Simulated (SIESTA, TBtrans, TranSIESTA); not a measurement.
# Transport through point contact of two Ag(111) tips, apexes (Ag and Ag) 2.93 Å apart as built, 3 x 3 cell (relaxed at zero bias, lead layers held), part 4 of 4

The experiment to be met: in break junctions of the monovalent metals, Ag among them, the last plateau before tunnelling lies close to 1 G0 and is taken as a one-atom contact (Quantum properties of atomic-sized conductors (review, 2002), arXiv cond-mat/0208239). A study of how the conductance of point contact of two Ag(111) tips, apexes (Ag and Ag) 2.93 Å apart as built, 3 x 3 cell (relaxed at zero bias, lead layers held) changes with the level of theory. The current runs along the third cell vector; the first and last atoms are layers of the leads.

SIESTA 5.4.2, TBtrans 5.4.2 and TranSIESTA 5.4.2; PBE, numerical atomic orbitals (SZP), PseudoDojo norm-conserving files converted to PSML; other levels are named step by step (the session's first sound run).

So far, transmission at the Fermi level: step 5 (T(E) at 0 V, case PBE, SZP, periodic) 0.838; step 7 (case basis SZ) 0.782; step 9 (case basis DZP) 0.853; step 11 (LDA PseudoDojo norm-conserving, case functional LDA) 0.833; step 12 (case transverse k mesh 1×1) 0.0879.

**13. Self-consistent junction, 0 V**

This step: PBE, numerical atomic orbitals (SZP), PseudoDojo norm-conserving files converted to PSML; open system by non-equilibrium Green functions (TranSIESTA 5.4.2).

Changed here: open boundaries. A periodic run needs no contour and no self-energies in its cycle; at zero bias it agrees with the open one where the leads screen well.

DEV.fdf reads:

```
SystemLabel DEV
NumberOfAtoms 71
NumberOfSpecies 1
%block ChemicalSpeciesLabel
  1 47 Ag
%endblock ChemicalSpeciesLabel
LatticeConstant 1.0 Ang
%block LatticeVectors
  8.803479 0.000000 0.000000
  4.401740 7.624037 0.000000
  0.000000 0.000000 26.650436
%endblock LatticeVectors
AtomicCoordinatesFormat Ang
%block AtomicCoordinatesAndAtomicSpecies
  0.000000 0.000000 1.198002 1
  1.467247 2.541346 1.198002 1
  2.934493 5.082691 1.198002 1
  2.934493 0.000000 1.198002 1
  4.401740 2.541346 1.198002 1
  5.868986 5.082691 1.198002 1
  5.868986 0.000000 1.198002 1
  7.336233 2.541346 1.198002 1
  8.803479 5.082691 1.198002 1
  1.467247 0.847115 3.594005 1
  2.934493 3.388461 3.594005 1
  4.401740 5.929806 3.594005 1
  4.401740 0.847115 3.594005 1
  5.868986 3.388461 3.594005 1
  7.336233 5.929806 3.594005 1
  7.336233 0.847115 3.594005 1
  8.803479 3.388461 3.594005 1
  10.270726 5.929806 3.594005 1
  2.934493 1.694230 5.990009 1
  4.401740 4.235576 5.990009 1
  5.868986 6.776922 5.990009 1
  5.868986 1.694230 5.990009 1
  7.336233 4.235576 5.990009 1
  8.803479 6.776922 5.990009 1
  8.803479 1.694230 5.990009 1
  10.270726 4.235576 5.990009 1
  11.737973 6.776922 5.990009 1
  4.468907 2.580124 8.204099 1
  7.268865 2.580839 8.204599 1
  5.869507 5.004601 8.204599 1
  5.869052 3.388498 10.486435 1
  5.866764 3.387178 13.755552 1
  4.467588 2.579364 16.045371 1
  7.261812 2.579331 16.045026 1
  5.864672 4.999250 16.045025 1
  2.934493 1.694230 18.264423 1
  4.401740 4.235576 18.264423 1
  5.868986 6.776922 18.264423 1
  5.868986 1.694230 18.264423 1
  7.336233 4.235576 18.264423 1
  8.803479 6.776922 18.264423 1
  8.803479 1.694230 18.264423 1
  10.270726 4.235576 18.264423 1
  11.737973 6.776922 18.264423 1
  0.000000 0.000000 20.660427 1
  1.467247 2.541346 20.660427 1
  2.934493 5.082691 20.660427 1
  2.934493 0.000000 20.660427 1
  4.401740 2.541346 20.660427 1
  5.868986 5.082691 20.660427 1
  5.868986 0.000000 20.660427 1
  7.336233 2.541346 20.660427 1
  8.803479 5.082691 20.660427 1
  1.467247 0.847115 23.056430 1
  2.934493 3.388461 23.056430 1
  4.401740 5.929806 23.056430 1
  4.401740 0.847115 23.056430 1
  5.868986 3.388461 23.056430 1
  7.336233 5.929806 23.056430 1
  7.336233 0.847115 23.056430 1
  8.803479 3.388461 23.056430 1
  10.270726 5.929806 23.056430 1
  2.934493 1.694230 25.452434 1
  4.401740 4.235576 25.452434 1
  5.868986 6.776922 25.452434 1
  5.868986 1.694230 25.452434 1
  7.336233 4.235576 25.452434 1
  8.803479 6.776922 25.452434 1
  8.803479 1.694230 25.452434 1
  10.270726 4.235576 25.452434 1
  11.737973 6.776922 25.452434 1
%endblock AtomicCoordinatesAndAtomicSpecies
XC.Functional GGA
XC.Authors PBE
PAO.BasisSize SZP
PAO.EnergyShift 0.01 Ry
PAO.SplitNorm 0.15
Mesh.Cutoff 300 Ry
ElectronicTemperature 300 K
Spin non-polarized
MaxSCFIterations 200
SCF.MustConverge true
SCF.DM.Tolerance 0.002
SCF.H.Tolerance 0.03 eV
TS.SCF.DM.Tolerance 0.0001
TS.SCF.H.Tolerance 2.205e-04 Ry
SCF.Mixer.Method Pulay
SCF.Mixer.Weight 0.05
SCF.Mixer.History 10
WriteMullikenPop 1
%block kgrid.MonkhorstPack
  4 0 0 0.0
  0 4 0 0.0
  0 0 2 0.0
%endblock kgrid.MonkhorstPack
%block TS.Elecs
  Left
  Right
%endblock TS.Elecs
%block TS.Elec.Left
  HS ELEC.TSHS
  chemical-potential Left
  semi-inf-direction -A3
  electrode-position 1
  bulk false
  Eta 0.0001 eV
  Out-of-core true
  tbt.Out-of-core false
%endblock TS.Elec.Left
%block TS.Elec.Right
  HS ELEC.TSHS
  chemical-potential Right
  semi-inf-direction +A3
  electrode-position end -1
  bulk false
  Eta 0.0001 eV
  Out-of-core true
  tbt.Out-of-core false
%endblock TS.Elec.Right
%block TS.ChemPots
  Left
  Right
%endblock TS.ChemPots
%block TS.ChemPot.Left
  mu V/2
  contour.eq
    begin
      C-Left
      T-Left
    end
%endblock TS.ChemPot.Left
%block TS.Contour.C-Left
  part circle
  from -110.0 eV + V/2 to -10 kT + V/2
  points 40
  method g-legendre
%endblock TS.Contour.C-Left
%block TS.Contour.T-Left
  part tail
  from prev to inf
  points 10
  method g-fermi
%endblock TS.Contour.T-Left
%block TS.ChemPot.Right
  mu -V/2
  contour.eq
    begin
      C-Right
      T-Right
    end
%endblock TS.ChemPot.Right
%block TS.Contour.C-Right
  part circle
  from -110.0 eV - V/2 to -10 kT - V/2
  points 40
  method g-legendre
%endblock TS.Contour.C-Right
%block TS.Contour.T-Right
  part tail
  from prev to inf
  points 10
  method g-fermi
%endblock TS.Contour.T-Right
TS.Elecs.Neglect.Principal true
TS.Contours.Eq.Pole 2.5 eV
%block TS.Contours.nEq
  neq
%endblock TS.Contours.nEq
%block TS.Contour.nEq.neq
  part line
  from -|V|/2 - 5 kT to |V|/2 + 5 kT
  delta 0.02 eV
  method mid-rule
%endblock TS.Contour.nEq.neq
SaveElectrostaticPotential true
DM.UseSaveDM true
SolutionMethod transiesta
TS.Voltage 0 eV
TS.SCF.dQ.Converge false
TS.Contours.nEq.Eta 0.005 eV
```

Launch:

```console
> OMP_NUM_THREADS=1 mpirun -n 8 siesta DEV.fdf > open.scf0.out
```

The log of the run:

```text
[...]
initatomlists: Number of atoms, orbitals, and projectors:     71   923  1278
siesta: k-grid: Number of k-points = 23
ts: Voltage                                         =    0.0000 Volts
Attempting to read DM, EDM from TSDE file... Failed...
Attempting to read DM from file... Failed...
InitMesh: MESH = 80 x 80 x 288 = 1843200
[...]
iscf     Eharris(eV)        E_KS(eV)     FreeEng(eV)     dDmax    Ef(eV) dHmax(eV)
[...]
ts-scf:  147  -299326.549222  -299326.461065  -299326.461065  0.000325 -3.294526  0.000217
ts-q:   313.353   505.537     1.412   505.367     3.208 -0.166E+02
ts-scf:  148  -299326.533004  -299326.501889  -299326.501889  0.000119 -3.294526  0.000356
ts-q:   313.356   505.540     1.412   505.370     3.208 -0.166E+02
ts-scf:  149  -299326.582791  -299326.547775  -299326.547775  0.000131 -3.294526  0.000142
ts-q:   313.356   505.540     1.412   505.370     3.208 -0.166E+02
ts-scf:  150  -299326.549023  -299326.548482  -299326.548482  0.000004 -3.294526  0.000170
[...]
SCF Convergence by DM+H criterion
max |DM_out - DM_in|         :     0.0000036151
max |H_out - H_in|      (eV) :     0.0001703301
     Q(TS) - Q(dev)          :   -16.6058525585
SCF cycle converged after 150 iterations
Total charge                  [Q]  :   1332.39415
Excess charge                [dQ]  : -1.66059E+01
siesta:         Total = -299310.970541
siesta:         Fermi =      -3.294526
dhscf: Vacuum level (max, mean) =    9.938657    8.941560 eV
Job completed
```

Wall time 72 min (8 MPI ranks of Arm Neoverse N1, shared host); peak memory 2.2 GiB.

The run finished with changed settings (negf = true); it serves as a test.

The cycle met its tolerances with 17 electrons missing, so this case is not a sound solution and its transmission is not used. The charge balance is the check that shows it.

**14. The ladder of levels**

This step: transmission of one junction over levels of basis, functional and code, with cost (SIESTA post-processed).

The levels are set side by side. They share one geometry, unless a row names other leads, so they differ by the settings that each row names.

Times from shared hosts; unsound rungs are left out. Ladder, by row:

| level | program | T at E_F, sum over listed spins | conductance (G0) | r.m.s. of T(E) from the first row | core-minutes, all zero-bias steps |
| --- | --- | --- | --- | --- | --- |
| PBE, SZP, periodic | TBtrans | 0.8383 | 0.8428 | 0 | 162.7 |
| basis SZ | TBtrans | 0.7818 | 0.7817 | 0.1247 | 69.57 |
| basis DZP | TBtrans | 0.8531 | 0.8541 | 0.03282 | 442.7 |
| functional LDA | TBtrans | 0.8329 | 0.836 | 0.01013 | 167.9 |
| transverse k mesh 1×1 | TBtrans | 0.08795 | 0.1504 | 0.4584 | 106.7 |

1e-10 stands for smaller values and for energies where a level's lead has no channel. Table of transmission by energy, zero at the Fermi level:

| energy (eV) | PBE, SZP, periodic | basis SZ | basis DZP | functional LDA | transverse k mesh 1×1 |
| --- | --- | --- | --- | --- | --- |
| -1.000 | 0.387 | 0.658 | 0.421 | 0.374 | 0.464 |
| -0.920 | 0.428 | 0.673 | 0.462 | 0.415 | 0.530 |
| -0.800 | 0.491 | 0.694 | 0.526 | 0.478 | 0.638 |
| -0.680 | 0.556 | 0.712 | 0.591 | 0.544 | 0.751 |
| -0.600 | 0.601 | 0.723 | 0.635 | 0.589 | 0.826 |
| -0.520 | 0.654 | 0.732 | 0.684 | 0.640 | 0.898 |
| -0.400 | 0.730 | 0.747 | 0.758 | 0.720 | 0.984 |
| -0.280 | 0.794 | 0.760 | 0.801 | 0.785 | 0.970 |
| -0.200 | 0.800 | 0.767 | 0.792 | 0.773 | 0.525 |
| -0.120 | 0.805 | 0.773 | 0.877 | 0.804 | 0.122 |
| 0.000 | 0.838 | 0.782 | 0.853 | 0.833 | 0.0879 |
| 0.120 | 0.866 | 0.789 | 0.878 | 0.862 | 0.0715 |
| 0.200 | 0.882 | 0.794 | 0.892 | 0.879 | 0.0827 |
| 0.280 | 0.897 | 0.798 | 0.818 | 0.896 | 0.0987 |
| 0.400 | 0.655 | 0.804 | 0.641 | 0.647 | 0.131 |
| 0.520 | 0.656 | 0.810 | 0.652 | 0.652 | 0.174 |
| 0.600 | 0.673 | 0.814 | 0.668 | 0.670 | 0.212 |
| 0.680 | 0.694 | 0.818 | 0.688 | 0.693 | 0.259 |
| 0.800 | 0.731 | 0.826 | 0.724 | 0.733 | 0.353 |
| 0.920 | 0.775 | 0.833 | 0.764 | 0.781 | 0.482 |
| 1.000 | 0.806 | 0.840 | 0.791 | 0.815 | 0.591 |

**15. Outcome**

- conductance, PBE, SZP, periodic: 0.843 G₀
- conductance, basis SZ: 0.782 G₀
- conductance, basis DZP: 0.854 G₀
- conductance, functional LDA: 0.836 G₀
- conductance, transverse k mesh 1×1: 0.150 G₀
- largest force component left on a free atom in the relaxation shown, at its settings: 0.0389 eV/Å

**Reading.** With T(E) at one k-point, a test of sampling and no level, the conductance is 0.150 G0. The conductance is 0.854 G0 by basis DZP and spans 0.782 (basis SZ) to 0.854 G0 (basis DZP) over the 4 levels of the ladder counted here; side tests aren't counted. So the choice hardly matters here. Against the experiment, the case PBE, SZP, periodic gives 0.843 G0, which is lower; 0 of the 5 cases fall between 0.9 and 1.05 G0. A histogram averages over many geometries, of which this is one. Among rungs that give a conductance the cost spans 70 to 443 core-minutes on shared hosts, where costs within about 30 % count as alike and the number of cycles enters too; among the ladder's rungs the cheapest within 10 % of the conductance by PBE, SZP, periodic is basis SZ, a match at the Fermi level that need not hold over the whole curve. The lower face lies in the electrode layer itself, so the junction's own Hamiltonian is kept there and the leads enter by their self-energies alone. T(E) is not on one transverse mesh throughout (4×4 and 1×1), so differences between cases hold the meshes' errors too. After the relaxation the apexes stand 3.27 Å apart. Of the session's 19 records, 6 are not shown: repeated electrode runs and relaxations, cycles of the same form as earlier ones, some side tests of settings, or summaries that rest on unsound runs.

[Logs are printed without paths, hosts, clocks, repeated set-up lines and the standing remarks that a program may print on its own settings, such as how far it seeks lower states.]

[Hosts, paths, dates, database ids (printed as entryN), source tags and the programs' standing remarks are cut or masked in the printed files.]

[The hand estimate by Mott's formula is printed only where it lies within 25 % of the full integral.]
